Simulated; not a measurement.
# GaN (F-43m): H_i (bond centre, by N), q = 0, part 2 of 2

Aim: the structure, spin and electronic states of H_i (bond centre, by N) in GaN (F-43m) with charge 0. The model is a cell of 54 host atoms with 1 H put in.

Plane-wave PAW DFT, r2SCAN and HSE06; relaxation and single points of a defect supercell.

So far. Step 3 (Single point): The largest moments in the atoms' spheres: N28 0.07, N34 0.06, N16 0.06, N32 0.06, Ga33 0.04, N40 0.01 μB.

**4. Single point, HSE06**

Level of this step: plane-wave PAW DFT, HSE06; single point of a supercell; PAW set soft_1.

Exact exchange opens the gap and lessens the self-interaction that spreads bound carriers; this run is a single point, since a relaxation would cost many times more. This run also reports how far each state near the gap is spread, and the spin density at the nuclei.

q0_M1.hybm/input.yaml

```yaml
crystal:
  checkpoint: "../q0_M1.relax.run"
  host: checkpoint
basis:
  ecutwfc: 420
  xc_grid: 2
hamiltonian:
  xc: hse06
  pseudopotentials: { kind: paw, paw: { folder: soft_1 } }
kpoints:
  mp_grid: { grid: [2, 2, 2], shift: [0.5, 0.5, 0.5] }
magnetization:
  spin_polarized: true
  initial_magnetization: 1
  spin_locking: { lock_magnetization: hard }
scf:
  occupations: { method: fixed }
  max_iter: 60
output:
  forces: true
  charged_corrections:
    epsilon: 6.0
    static_epsilon: 10.56
    defect_position: [0.375, 0.541667, 0.375]
  eigenvalues: true
  eigenstates: { localisation: true }
  efg: {}
checkpoint:
  write: "../q0_M1.hybm.run"
  compress: false
  write_wavefunctions: false
  write_every: 100000
```

On the command line:

```
> dft run input.yaml --threads 32 --pin off --max-ram 84787MiB --backend cuda --events-out ev --progress --plain --runs-dir out --max-vram 78GiB
```

Numbers of over 12 decimals in the logs are rounded to 6 here.

Output:

```text
[...]
davidson cushion auto → on  (no smearing: the cushion is to keep the highest requested band from converging to the state above it; pin scf.eigensolver.cushion to override)
[...]
Crystal: 55 atoms, lattice volume = 614.353 Å³
Basis set: ecut = 420 eV, 12039 PW (Γ), exchange–correlation on 128×128×128 points (8 copies of the dense FFT grid, shifted against one another)
Bands: 299, of which v1, the nominal top of the filled ones, is band 244 counted from 1 (243 counted from 0)
Symmetry: 1 space group operations
[...]
k-points: 4 of 8 (time reversal used)
[...]
Starting moments: Σ|m| = 1 μB on 55 of 55 sites
[...]
SCF iter   2: F=—  HF=-112547.221096 eV  |Δ(HF+E_count)|=    1.77e1  Δρ=2.80e-2 (↑2.64e-2 ↓2.80e-2)  dr2=8.58e0  dr2_m=6.21e-2  M=1.000 μB ∫|m|=1.010 μB  Hψ=5799
[...]
hybrid SCF converged: 3 outer / 20 inner (+13 warm-up), last move |dexx| = 4.02e-8 eV, tail = 1.84e-9 eV
Magnetization: 1.0000 μB (244.0000 up, 243.0000 down)
Absolute magnetization: 1.0904 μB (∫|ρ↑−ρ↓|, with the PAW one-centre terms)
[...]
Per-site moments (μB) at R_I (Å): [(9.140154437193935e-5, 0.803015), (0.000995234, 0.802412), (0.00294528, 0.784124), [... 6 left out ...]
Free energy (F): -112559.180557 eV
[...]
Internal energy: -112559.180557 eV  (E = F + TS)
E sigma→0 (E₀):  -112559.180557 eV
Fermi energy:    12.247172 (↑ 12.247172, ↓ 8.813694) eV
[...]
--- Forces (eV/Å), atoms counted from 1 ---
  atom   1  Ga    -0.00021516     0.00486476    -0.00031973
  atom   2  N      0.00137823    -0.00142901     0.00131725
  [... 4 atoms left out ...]
  [... 49 more lines of this table ...]
  max |Σ_I F_I| component: 1.33e-6 eV/Å
[...]
--- Band table (eV; the first three rows and the last of 8) ---
[...]
```

Elapsed: 46 s, on 1 × NVIDIA GB200 with 32 threads of Arm Neoverse V2, shared host; peak memory 4.1 GiB; 5.7 min of CPU time.

Under HSE06 at a 2×2×2 shifted mesh the largest force component on this structure is 0.15 eV/Å, so it isn't at rest in these settings.

Under HSE06 at the first k-point of a 2×2×2 shifted mesh, the highest filled state is spin up, spread over 12 of 55 atoms, and the lowest empty one, 0.73 eV above it, is spin down, spread over 54 of 55 atoms.

The largest moments in the atoms' spheres: N28 0.07, N34 0.06, N16 0.05, N32 0.05, Ga33 0.04, N22 0.01 μB.

Isotropic hyperfine couplings from the contact spin densities (Fermi contact term with core polarisation, no dipolar part), the largest:

```
atom  isotope  distance from the centre (Å)  contact spin density (e/Å³)  A (MHz)
Ga33     69Ga                          1.32                         10.7   1710.5
 N28      14N                          1.44                         1.81     86.5
Ga21     69Ga                          4.08                        0.446     71.0
 Ga3     69Ga                          4.07                        0.429     68.5
Ga19     69Ga                          4.07                        0.429     68.3
```

From the caveats of place-levels on the HSE06 run of this state at a 2×2×2 shifted mesh, each cut to its opening words:

- charge 0 (1 μB): its displacements don't fall off away from the defect: farther atoms stand 0.018 Å off the host's places
- charge 0 (1 μB): flagged: stability check not made

**5. What came out**

```json
{
 "charge": "0",
 "total moment": "1.00 μB, locked in the input",
 "energy gained in the first finished relaxation of this state as set up": "8.53 eV, from the start as set up",
 "largest displacement from the places given at the start (r2SCAN)": "0.48 Å",
 "neighbours of H55 (r2SCAN)": "N 1.04, Ga 1.72, Ga 2.29, Ga 2.30, Ga 2.30, N 2.83, N 2.83, N 2.83 Å",
 "states at the filling edge (r2SCAN, 2×2×2 shifted mesh)": "highest filled above lowest empty",
 "largest moment in an atom's sphere (r2SCAN, 2×2×2 shifted mesh)": "0.07 μB on N28, 1.4 Å from the centre",
 "highest filled state at the first k-point (HSE06, 2×2×2 shifted mesh)": "spin up, spread over 12 of 55 atoms",
 "lowest empty state at the first k-point (HSE06, 2×2×2 shifted mesh)": "0.73 eV above it, spin down, spread over 54 of 55 atoms",
 "largest moment in an atom's sphere (HSE06, 2×2×2 shifted mesh)": "0.07 μB on N28, 1.4 Å from the centre",
 "largest contact hyperfine coupling (HSE06, 2×2×2 shifted mesh)": "1710 MHz (69Ga, Ga33)"
}
```

At charge 0 the cell relaxes by 8.53 eV from its start (a figure that depends in part on that start) in its first finished relaxation; after the last one (r2SCAN) atoms stand up to 0.48 Å from the places given at the start; at the first k-point (HSE06, 2×2×2 shifted mesh) the highest filled state is spread over 12 of 55 atoms and the lowest empty one lies 0.73 eV above it. place-levels (HSE06) holds charge 0 at 1 μB, and puts (+1/0) at 3.78 eV (no change of the lowest state) and (0/−1) at 3.07 eV (with band filling) (no change of the lowest state) above the valence top, with a gap of 3.00 eV. The energy fell by 8.526 eV from the randomly displaced start; against the sites as typed, N28 ends farthest off, by 0.48 Å, once the mean shift is taken out. Under r2SCAN at a 2×2×2 shifted mesh, the highest filled level lies above the lowest empty one, over k-points or spin channels, which fixed occupations don't describe. Under r2SCAN at a 2×2×2 shifted mesh, the place-levels run that reads this state adds a band-filling term of -0.40 eV, which it does where it finds carriers beyond a band edge of the host. Under r2SCAN the spin or a carrier reads as spread out; as far as it is, those hyperfine couplings shrink as the cell grows and aren't those of a centre alone. What this leaves open (r2SCAN results): r2SCAN makes the gap too small and tends to spread out bound carriers.

[Logs are printed without paths, hosts, clocks, repeated set-up lines and the standing remarks that a program may print on its own settings, such as how far it seeks lower states.]

[Hosts, paths, dates, database ids (printed as entryN), source tags and the programs' standing remarks are cut or masked in the printed files.]

[A defect's name tells the site on which it was built; relaxed atoms can leave that site.]

[For some hosts the program warned that the k-mesh of the response run may be too coarse for force constants and the static dielectric constant; such warnings are not shown here.]
